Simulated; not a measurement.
## Preparing LaNbO4 (C2/c) as a host crystal

Aim: the runs on the perfect crystal LaNbO4 (C2/c) that a defect calculation needs first.

Main program and level: unnamed code; plane-wave PAW DFT, LDA; single point of the host's primitive cell on a dense mesh, in the first sound run; inputs show where later runs differ.

### Step 1. The structure

Symmetry: C2/c, No. 15, monoclinic system. The conventional cell has a = 7.158 Å, b = 11.267 Å, c = 5.101 Å, α = 90.00°, β = 129.75°, γ = 90.00°. Nearest to La lie 8 O at 2.40 to 2.54 Å. Nearest to Nb lie 6 O at 1.85 to 2.34 Å. Nearest to O lie 2 Nb at 1.93 to 2.34 Å and 2 La at 2.45 to 2.54 Å. O has 1 Nb at 1.85 Å and 2 La at 2.40 to 2.46 Å nearest. Farther neighbours and most contacts between anions are not listed.

### Step 2. Primitive cell on a dense mesh

A dense mesh gives the host's converged energy, against which the supercell's sampling is tested.

File dense/input.yaml:

```yaml
crystal:
  lattice:
    - [3.5788234939, -5.6333765763, 0.0346514914]
    - [3.5788234939, 5.6333765763, 0.0346514914]
    - [-3.2996858865, 0.0, 3.8901159633]
  atoms:
    - { symbol: La, position: [0.6314515969, 0.3685484031, 0.75] }
    - { symbol: La, position: [0.3685484031, 0.6314515969, 0.25] }
    - { symbol: Nb, position: [0.098126529, 0.901873471, 0.75] }
    - { symbol: Nb, position: [0.901873471, 0.098126529, 0.25] }
    - { symbol: O, position: [0.7984677505, 0.7375102985, 0.3019856857] }
    - { symbol: O, position: [0.2624897015, 0.2015322495, 0.1980143143] }
    - { symbol: O, position: [0.2015322495, 0.2624897015, 0.6980143143] }
    - { symbol: O, position: [0.7375102985, 0.7984677505, 0.8019856857] }
    - { symbol: O, position: [0.0562581493, 0.6451411214, 0.8380141612] }
    - { symbol: O, position: [0.3548588786, 0.9437418507, 0.6619858388] }
    - { symbol: O, position: [0.9437418507, 0.3548588786, 0.1619858388] }
    - { symbol: O, position: [0.6451411214, 0.0562581493, 0.3380141612] }
basis:
  ecutwfc: 420
  xc_grid: 2
hamiltonian:
  xc: lda
kpoints:
  mp_grid: { grid: [6, 6, 7] }
scf:
  occupations: { method: fermi_dirac, width: 0.01 }
  max_iter: 80
```

Run with:

```console
dft run input.yaml --threads 4 --pin off --max-ram 7536MiB --backend cpu --events-out ev --progress --plain --runs-dir out
```

Numbers of over 12 decimals in the logs are rounded to 6 here.

Output:

```text
Engine: dft, x86_64-unknown-linux-gnu
Pseudopotentials: kind: paw
Pseudopotential: La, paw, valence charge 11, recommended cutoff 420 eV (normal), La.paw
Pseudopotential: Nb, paw, valence charge 13, recommended cutoff 420 eV (normal), Nb.paw
Pseudopotential: O, paw, valence charge 6, recommended cutoff 420 eV (normal), O.paw
Functional definition: SPW92
  exchange = slater_x
  correlation = pw_c
Crystal: 12 atoms, lattice volume = 158.144 Å³
Basis set: ecut = 420 eV, 3079 PW (Γ), exchange–correlation on 90×90×72 points (8 copies of the dense FFT grid, shifted against one another)
Bands: 60, of which v1, the nominal top of the filled ones, is band 48 counted from 1 (47 counted from 0)
Symmetry: 4 space group operations
Space group: C2/c (ITA 15), of the structure as read, at distance tolerance 5.4e-5 Å
k-points: 76 of 252
Non-local potential: La, projectors of the file, l = 0: 3, l = 1: 2, l = 2: 2, l = 3: 3
Non-local potential: Nb, projectors of the file, l = 0: 3, l = 1: 2, l = 2: 2, l = 3: 1
Non-local potential: O, projectors of the file, l = 0: 2, l = 1: 2, l = 2: 1
PAW form: soft (Blöchl's): semilocal exchange-correlation on the pseudo side does not see the compensation charge
PAW frozen core: La, regenerated for the run's functional, and the local potential with it (the file was generated under x = pbe(κ = 0.804, μ = 0.219515), c = pbe(β = 0.066725))
PAW frozen core: Nb, regenerated for the run's functional, and the local potential with it (the file was generated under x = pbe(κ = 0.804, μ = 0.219515), c = pbe(β = 0.066725))
PAW frozen core: O, regenerated for the run's functional, and the local potential with it (the file was generated under x = pbe(κ = 0.804, μ = 0.219515), c = pbe(β = 0.066725))
PAW one-centre angular grid: La, 590 points (default); XC on 64 Gauss nodes
PAW one-centre angular grid: Nb, 590 points (default); XC on 64 Gauss nodes
PAW one-centre angular grid: O, 110 points (default); XC on 64 Gauss nodes
Initial density: superposition of atomic densities (neutral atoms: chi_scale 0, normalization atom), corrected by the library's trained network
Initial wavefunctions: pseudopotential atomic-orbital guess
Functional: x = slater, c = lda
SCF iter   1: F=—  HF=-25498.114178 eV  |F-HF|=—  |Δ(HF+E_count)|=         —  Δρ=1.76e-2  dr2=4.52e-1  ethr=1.77e-3  ⟨swp⟩=6.8  Hψ=18707  notcnv=0  defer=10
preconditioner: auto → Resta (q_TF=auto, 2.511 Å⁻¹)  ε∞=6.0  [insulator: Δε(μ)=3.322 eV  Ē_g=11.552 eV  σ=0.010 eV  W_gap=1.00  n_scr=36 (ndim 8)  ℏωp=25.7 eV  f_vac=0.027  D(μ)=0.00/eV (n_scr^D=0)  ε∞_Penn≈6.0]
SCF iter   2: F=—  HF=-25498.021245 eV  |F-HF|=—  |Δ(HF+E_count)|=   9.29e-2  Δρ=6.35e-3  dr2=4.35e-2  ethr=4.71e-4  ⟨swp⟩=2.6  Hψ=8515  notcnv=0  defer=579
SCF iter   3: F=—  HF=-25498.012808 eV  |F-HF|=—  |Δ(HF+E_count)|=   8.44e-3  Δρ=2.53e-3  dr2=6.34e-3  ethr=4.53e-5  ⟨swp⟩=2.6  Hψ=6930  notcnv=0  defer=199
automatic band count: iteration 3 solves 55 bands in place of 60: the levels show a gap, and the empty bands left out lie too high to hold charge; the band table lists the bands solved (type scf.n_extra_bands for more)
SCF iter   4: F=—  HF=-25498.011473 eV  |F-HF|=—  |Δ(HF+E_count)|=   1.33e-3  Δρ=8.20e-4  dr2=1.04e-3  ethr=6.61e-6  ⟨swp⟩=3.1  Hψ=7140  notcnv=0  defer=199
SCF iter   5: F=—  HF=-25498.011300 eV  |F-HF|=—  |Δ(HF+E_count)|=   1.74e-4  Δρ=2.84e-4  dr2=1.32e-4  ethr=1.08e-6  ⟨swp⟩=2.0  Hψ=6536  notcnv=0  defer=199
SCF iter   6: F=—  HF=-25498.011235 eV  |F-HF|=—  |Δ(HF+E_count)|=   6.41e-5  Δρ=7.99e-5  dr2=1.22e-5  ethr=1.38e-7  ⟨swp⟩=2.0  Hψ=7206  notcnv=0  defer=199
SCF iter   7: F=—  HF=-25498.011238 eV  |F-HF|=—  |Δ(HF+E_count)|=   2.43e-6  Δρ=1.41e-5  dr2=4.27e-7  ethr=1.27e-8  ⟨swp⟩=2.4  Hψ=6770  notcnv=0  defer=199
SCF iter   8: F=-25498.011238 eV  HF=-25498.011238 eV  |F-HF|=5.57e-9  |Δ(HF+E_count)|=   1.48e-7  Δρ=2.92e-6  dr2=1.92e-8  ethr=1.65e-10  ⟨swp⟩=3.0  Hψ=8589  notcnv=0
SCF 1 converged in 8 iterations: F = -25498.011238 eV  dr2 = 1.92e-8
  greatest PAW one-centre occupation: 0.998 electrons in one spin orbital (limit 2), on the Nb atom at site 3 (counted from 0), in its partial waves of l = 0
SCF converged after 8 iterations
Free energy (F): -25498.011238 eV
Harris-Foulkes:  -25498.011238 eV  (|F-HF|=5.57e-9)
Internal energy: -25498.011238 eV  (E = F + TS)
E sigma→0 (E₀):  -25498.011238 eV
Fermi energy:    11.151406 eV
--- Per-component energies (eV) ---
  E_band       = -312.641914
  E_kinetic    = 2576.615134
  E_local      = -5340.342126  (includes V_loc(G=0)·N_el)
  E_nonlocal   = 839.463632
  E_hartree    = 1866.388621
  E_xc         = -1210.038430
  E_vxc        = -1471.610522  (∫ρ·V_xc dr)
  E_paw        = -17594.080865  (= ΣΔE_a)
  E_vpaw       = -649.568258  (= ΣTr[D̂ρ^β])
  E_aug_tail   = 0.020102  (compensation charges beyond the density's cutoff)
  E_ewald      = -6638.309499
  E_core_change = 2.272193  (= ΣΔE_core)
  E_smearing   = -0.000000  (= −TS)
  E_closure    = 0.000000  (closes the sum)
  Σ components = -25498.011238   (vs F -25498.011238, Δ=0.00e0)
```

The job ended after 2.6 s (4 threads of AMD EPYC 9R45, shared host; peak memory 0.95 GiB; 9.7 s of CPU time).

### Step 3. Self-consistent run

This step: plane-wave PAW DFT, LDA; single point of the defect-free supercell, a test of its k-points.

System of this step: LaNbO4 (C2/c). Symmetry: C2/c, No. 15, monoclinic system. Conventional cell: a = 7.158 Å, b = 11.267 Å, c = 5.101 Å, α = 90.00°, β = 129.75°, γ = 90.00°. Nearest to La lie 8 O at 2.40 to 2.54 Å. Nearest to Nb lie 6 O at 1.85 to 2.34 Å. O has 2 Nb at 1.93 to 2.34 Å and 2 La at 2.45 to 2.54 Å nearest. Nearest to O lie 1 Nb at 1.85 Å and 2 La at 2.40 to 2.46 Å. Farther neighbours and most contacts between anions are not listed.

File pristine.sampling/input.yaml:

```yaml
crystal:
  lattice:
    - [3.5788234939, -5.6333765763, 0.0346514914]
    - [3.5788234939, 5.6333765763, 0.0346514914]
    - [-6.599371773, 0.0, 7.7802319265]
  atoms:
    - { symbol: La, position: [0.6314515969, 0.3685484031, 0.375] }
    - { symbol: La, position: [0.3685484031, 0.6314515969, 0.125] }
    - { symbol: Nb, position: [0.098126529, 0.901873471, 0.375] }
    - { symbol: Nb, position: [0.901873471, 0.098126529, 0.125] }
    - { symbol: O, position: [0.7984677505, 0.7375102985, 0.1509928428] }
    - { symbol: O, position: [0.2624897015, 0.2015322495, 0.0990071572] }
    - { symbol: O, position: [0.2015322495, 0.2624897015, 0.3490071572] }
    - { symbol: O, position: [0.7375102985, 0.7984677505, 0.4009928428] }
    - { symbol: O, position: [0.0562581493, 0.6451411214, 0.4190070806] }
    - { symbol: O, position: [0.3548588786, 0.9437418507, 0.3309929194] }
    - { symbol: O, position: [0.9437418507, 0.3548588786, 0.0809929194] }
    - { symbol: O, position: [0.6451411214, 0.0562581493, 0.1690070806] }
    - { symbol: La, position: [0.6314515969, 0.3685484031, 0.875] }
    - { symbol: La, position: [0.3685484031, 0.6314515969, 0.625] }
    - { symbol: Nb, position: [0.098126529, 0.901873471, 0.875] }
    - { symbol: Nb, position: [0.901873471, 0.098126529, 0.625] }
    - { symbol: O, position: [0.7984677505, 0.7375102985, 0.6509928428] }
    - { symbol: O, position: [0.2624897015, 0.2015322495, 0.5990071572] }
    - { symbol: O, position: [0.2015322495, 0.2624897015, 0.8490071572] }
    - { symbol: O, position: [0.7375102985, 0.7984677505, 0.9009928428] }
    - { symbol: O, position: [0.0562581493, 0.6451411214, 0.9190070806] }
    - { symbol: O, position: [0.3548588786, 0.9437418507, 0.8309929194] }
    - { symbol: O, position: [0.9437418507, 0.3548588786, 0.5809929194] }
    - { symbol: O, position: [0.6451411214, 0.0562581493, 0.6690070806] }
basis:
  ecutwfc: 420
  xc_grid: 2
hamiltonian:
  xc: lda
kpoints:
  mp_grid: { grid: [1, 1, 1] }
scf:
  occupations: { method: fermi_dirac, width: 0.01 }
  max_iter: 80
```

Output:

```text
[...]
Crystal: 24 atoms, lattice volume = 316.289 Å³
Basis set: ecut = 420 eV, 6147 PW (Γ), exchange–correlation on 90×90×144 points (8 copies of the dense FFT grid, shifted against one another)
Bands: 120, of which v1, the nominal top of the filled ones, is band 96 counted from 1 (95 counted from 0)
Symmetry: 8 space group operations
[...]
k-points: 1
[...]
SCF iter   1: F=—  HF=-50995.178396 eV  |F-HF|=—  |Δ(HF+E_count)|=         —  Δρ=1.66e-2  dr2=7.60e-1  ethr=1.77e-3  ⟨swp⟩=7.0  Hψ=505  notcnv=0
[...]
SCF iter   8: F=-50994.995444 eV  HF=-50994.995444 eV  |F-HF|=5.36e-9  |Δ(HF+E_count)|=   1.68e-7  Δρ=2.76e-6  dr2=2.84e-8  ethr=1.65e-10  ⟨swp⟩=3.0  Hψ=215  notcnv=0
SCF 1 converged in 8 iterations: F = -50994.995444 eV  dr2 = 2.84e-8
[...]
SCF converged after 8 iterations
Free energy (F): -50994.995444 eV
[...]
Internal energy: -50994.995444 eV  (E = F + TS)
E sigma→0 (E₀):  -50994.995444 eV
Fermi energy:    11.233946 eV
[...]
```

The job ended after 0.45 s (4 threads; peak memory 0.51 GiB; 1.3 s of CPU time).

Numbers from this step:

```yaml
energy_over_dense_mesh: 0.04279 eV/atom
```

### Step 4. Defect free supercell relaxed from its symmetric sites

This cell, the one that will hold the defects, is built from the relaxed host. Its coarser k-points can move the atoms a little, so it is relaxed from the symmetric sites, as the reference for the test of stability.

This step: plane-wave PAW DFT, LDA; relaxation of the defect-free supercell from its symmetric sites.

pristine.symmetric/input.yaml, as its differences from pristine.sampling/input.yaml of step 3:

```diff
@@ -40 +40,12 @@
   max_iter: 80
+output:
+  forces: true
+relax:
+  f_tol: 0.01
+  max_steps: 60
+  escape_saddle: false
+checkpoint:
+  write: "../pristine.symmetric.run"
+  compress: false
+  write_wavefunctions: false
+  write_every: 100000
```

Output:

```text
[... repeated set-up lines and file paths are left out, and long positions are rounded to six places ...]
[...]
Crystal: 24 atoms, lattice volume = 316.289 Å³
Basis set: ecut = 420 eV, 6147 PW (Γ), exchange–correlation on 90×90×144 points (8 copies of the dense FFT grid, shifted against one another)
Bands: 120, of which v1, the nominal top of the filled ones, is band 96 counted from 1 (95 counted from 0)
Symmetry: 8 space group operations
[...]
k-points: 1
[...]
SCF iter   1: F=—  HF=-50995.178396 eV  |F-HF|=—  |Δ(HF+E_count)|=         —  Δρ=1.66e-2  dr2=7.60e-1  ethr=1.77e-3  ⟨swp⟩=7.0  Hψ=505  notcnv=0
[...]
SCF iter   7: F=-50994.995443 eV  HF=-50994.995443 eV  |F-HF|=6.21e-8  |Δ(HF+E_count)|=   1.07e-6  Δρ=1.50e-5  dr2=8.69e-7  ethr=1.30e-9  ⟨swp⟩=3.0  Hψ=437  notcnv=0
SCF 1 converged in 7 iterations: F = -50994.995443 eV  dr2 = 8.69e-7
[...]
relax step   1: F+E_penalty+E_count = -50994.99544347 eV  Δ(F+E_penalty+E_count) = +0.000e0 eV  max|allowed force component| = 5.796e-1 eV/Å  Δτ_max = 0.0000 Å  (7 SCF iters, dr2 threshold 2.50e-6 eV, accepted)
[... the SCF cycles and remarks between the steps are left out from here to the last step ...]
relax step   2: F+E_penalty+E_count = -50995.20467534 eV  Δ(F+E_penalty+E_count) = -2.092e-1 eV  max|allowed force component| = 6.290e-1 eV/Å  Δτ_max = 0.1798 Å  (6 SCF iters, dr2 threshold 2.10e-5 eV, accepted)
relax step   3: F+E_penalty+E_count = -50995.34864921 eV  Δ(F+E_penalty+E_count) = -1.440e-1 eV  max|allowed force component| = 2.020e-1 eV/Å  Δτ_max = 0.0510 Å  (6 SCF iters, dr2 threshold 2.47e-5 eV, accepted)
relax step   4: F+E_penalty+E_count = -50995.35522759 eV  Δ(F+E_penalty+E_count) = -6.578e-3 eV  max|allowed force component| = 1.540e-1 eV/Å  Δτ_max = 0.0058 Å  (5 SCF iters, dr2 threshold 4.21e-6 eV, accepted)
relax step   5: F+E_penalty+E_count = -50995.35860873 eV  Δ(F+E_penalty+E_count) = -3.381e-3 eV  max|allowed force component| = 3.207e-2 eV/Å  Δτ_max = 0.0067 Å  (5 SCF iters, dr2 threshold 2.45e-6 eV, accepted)
relax step   6: F+E_penalty+E_count = -50995.35892150 eV  Δ(F+E_penalty+E_count) = -3.128e-4 eV  max|allowed force component| = 1.048e-2 eV/Å  Δτ_max = 0.0018 Å  (6 SCF iters, accepted)
SCF iter   1: F=—  HF=-50995.358816 eV  |F-HF|=—  |Δ(HF+E_count)|=         —  Δρ=3.88e-4  dr2=2.24e-4  ethr=5.99e-6  ⟨swp⟩=3.0  Hψ=205  notcnv=0  defer=16
[...]
SCF iter   6: F=-50995.359034 eV  HF=-50995.359034 eV  |F-HF|=6.56e-8  |Δ(HF+E_count)|=   6.26e-9  Δρ=4.83e-6  dr2=7.86e-8  ethr=5.21e-11  ⟨swp⟩=4.0  Hψ=411  notcnv=0
SCF 7 converged in 6 iterations: F = -50995.359034 eV  dr2 = 7.86e-8
relax step   7: F+E_penalty+E_count = -50995.35903377 eV  Δ(F+E_penalty+E_count) = -1.123e-4 eV  max|allowed force component| = 6.873e-3 eV/Å  Δτ_max = 0.0035 Å  (6 SCF iters, accepted)
SCF converged after 6 iterations
Free energy (F): -50995.359034 eV
[...]
Internal energy: -50995.359034 eV  (E = F + TS)
E sigma→0 (E₀):  -50995.359034 eV
Fermi energy:    11.176126 eV
[...]
--- Forces (eV/Å), atoms counted from 1 ---
  atom   1  La    -0.00000000     0.00503081     0.00000000
  atom   2  La    -0.00000000    -0.00503081    -0.00000000
  atom   3  Nb    -0.00000000     0.00010617    -0.00000000
  atom   4  Nb     0.00000000    -0.00010617     0.00000000
  atom   5  O     -0.00004721    -0.00434664    -0.00687254
  atom   6  O      0.00004721    -0.00434664     0.00687254
  atom   7  O      0.00004721     0.00434664     0.00687254
  atom   8  O     -0.00004721     0.00434664    -0.00687254
  atom   9  O     -0.00241597    -0.00329097    -0.00072827
  atom  10  O      0.00241597    -0.00329097     0.00072827
  atom  11  O      0.00241597     0.00329097     0.00072827
  atom  12  O     -0.00241597     0.00329097    -0.00072827
  atom  13  La    -0.00000000     0.00503081     0.00000000
  atom  14  La    -0.00000000    -0.00503081    -0.00000000
  atom  15  Nb    -0.00000000     0.00010617     0.00000000
  atom  16  Nb     0.00000000    -0.00010617    -0.00000000
  atom  17  O     -0.00004721    -0.00434664    -0.00687254
  atom  18  O      0.00004721    -0.00434664     0.00687254
  atom  19  O      0.00004721     0.00434664     0.00687254
  atom  20  O     -0.00004721     0.00434664    -0.00687254
  atom  21  O     -0.00241597    -0.00329097    -0.00072827
  atom  22  O      0.00241597    -0.00329097     0.00072827
  atom  23  O      0.00241597     0.00329097     0.00072827
  atom  24  O     -0.00241597     0.00329097    -0.00072827
  max |Σ_I F_I| component: 4.34e-19 eV/Å
--- Relaxed structure (7 steps of the walk, 7 accepted, 0 SCFs on fresh bases) ---
  F+E_penalty+E_count = -50995.35903377 eV   max|allowed force component| = 6.873e-3 eV/Å
  atoms:
    - { symbol: La, position: [0.630103, 0.369897, 0.375000] }
    - { symbol: La, position: [0.369897, 0.630103, 0.125000] }
    - { symbol: Nb, position: [0.097930, 0.902070, 0.375000] }
    - { symbol: Nb, position: [0.902070, 0.097930, 0.125000] }
    - { symbol: O, position: [0.796587, 0.729931, 0.150171] }
    - { symbol: O, position: [0.270069, 0.203413, 0.099829] }
    - { symbol: O, position: [0.203413, 0.270069, 0.349829] }
    - { symbol: O, position: [0.729931, 0.796587, 0.400171] }
    - { symbol: O, position: [0.070668, 0.666539, 0.435696] }
    - { symbol: O, position: [0.333461, 0.929332, 0.314304] }
    - { symbol: O, position: [0.929332, 0.333461, 0.064304] }
    - { symbol: O, position: [0.666539, 0.070668, 0.185696] }
    - { symbol: La, position: [0.630103, 0.369897, 0.875000] }
    - { symbol: La, position: [0.369897, 0.630103, 0.625000] }
    - { symbol: Nb, position: [0.097930, 0.902070, 0.875000] }
    - { symbol: Nb, position: [0.902070, 0.097930, 0.625000] }
    - { symbol: O, position: [0.796587, 0.729931, 0.650171] }
    - { symbol: O, position: [0.270069, 0.203413, 0.599829] }
    - { symbol: O, position: [0.203413, 0.270069, 0.849829] }
    - { symbol: O, position: [0.729931, 0.796587, 0.900171] }
    - { symbol: O, position: [0.070668, 0.666539, 0.935696] }
    - { symbol: O, position: [0.333461, 0.929332, 0.814304] }
    - { symbol: O, position: [0.929332, 0.333461, 0.564304] }
    - { symbol: O, position: [0.666539, 0.070668, 0.685696] }
```

Wall time 2.5 s (4 threads); peak memory 0.54 GiB; 7.8 s of CPU time.

Step by step:

```csv
step,energy less that of the first step (eV),largest force component (eV/Å)
1,0.0000,0.5796
2,-0.2092,0.6290
3,-0.3532,0.2020
4,-0.3598,0.1540
5,-0.3632,0.0321
6,-0.3635,0.0105
7,-0.3636,0.0069
```

The run keeps the 8 symmetry operations that it works with, so distortions that break them were not tested.

The atoms that moved most (Å):

```csv
atom,dx,dy,dz,length
O10,-0.018,0.039,-0.131,0.138
O21,0.018,0.039,0.131,0.138
O9,0.018,0.039,0.131,0.138
O12,0.018,-0.039,0.131,0.138
O11,-0.018,-0.039,-0.131,0.138
O24,0.018,-0.039,0.131,0.138
O22,-0.018,0.039,-0.131,0.138
O23,-0.018,-0.039,-0.131,0.138
```

Final coordinates:

```xyz
24
Lattice="3.5788 -5.6334 0.0347 3.5788 5.6334 0.0347 -6.5994 0.0000 7.7802" Properties=species:S:1:pos:R:3 pbc="T T T"
La    1.1041   -1.4658    2.9522
La    2.7539    1.4658    1.0072
Nb    1.1041    4.5300    2.9522
Nb    2.7539   -4.5300    1.0072
O     4.4721   -0.3755    1.2213
O     1.0357   -0.3755    0.7931
O    -0.6141    0.3755    2.7382
O     2.8223    0.3755    3.1663
O    -0.2370    3.3568    3.4154
O     2.4451    3.3568    2.4891
O     4.0949   -3.3568    0.5441
O     1.4129   -3.3568    1.4703
La   -2.1956   -1.4658    6.8424
La   -0.5458    1.4658    4.8973
Nb   -2.1956    4.5300    6.8424
Nb   -0.5458   -4.5300    4.8973
O     1.1724   -0.3755    5.1114
O    -2.2640   -0.3755    4.6832
O    -3.9138    0.3755    6.6283
O    -0.4774    0.3755    7.0564
O    -3.5367    3.3568    7.3055
O    -0.8546    3.3568    6.3792
O     0.7953   -3.3568    4.4342
O    -1.8868   -3.3568    5.3604
```

The relaxation ends 15 meV an atom lower, with a largest force component of 0.0069 eV/Å.

[end of part 1 of 2]

[Logs are printed without paths, hosts, clocks, repeated set-up lines and the standing remarks that a program may print on its own settings, such as how far it seeks lower states.]

[Hosts, paths, dates, database ids (printed as entryN), source tags and the programs' standing remarks are cut or masked in the printed files.]

[Runs of the host that timed out are not shown.]

[For some hosts the program warned that the k-mesh of the response run may be too coarse for force constants and the static dielectric constant; such warnings are not always shown.]
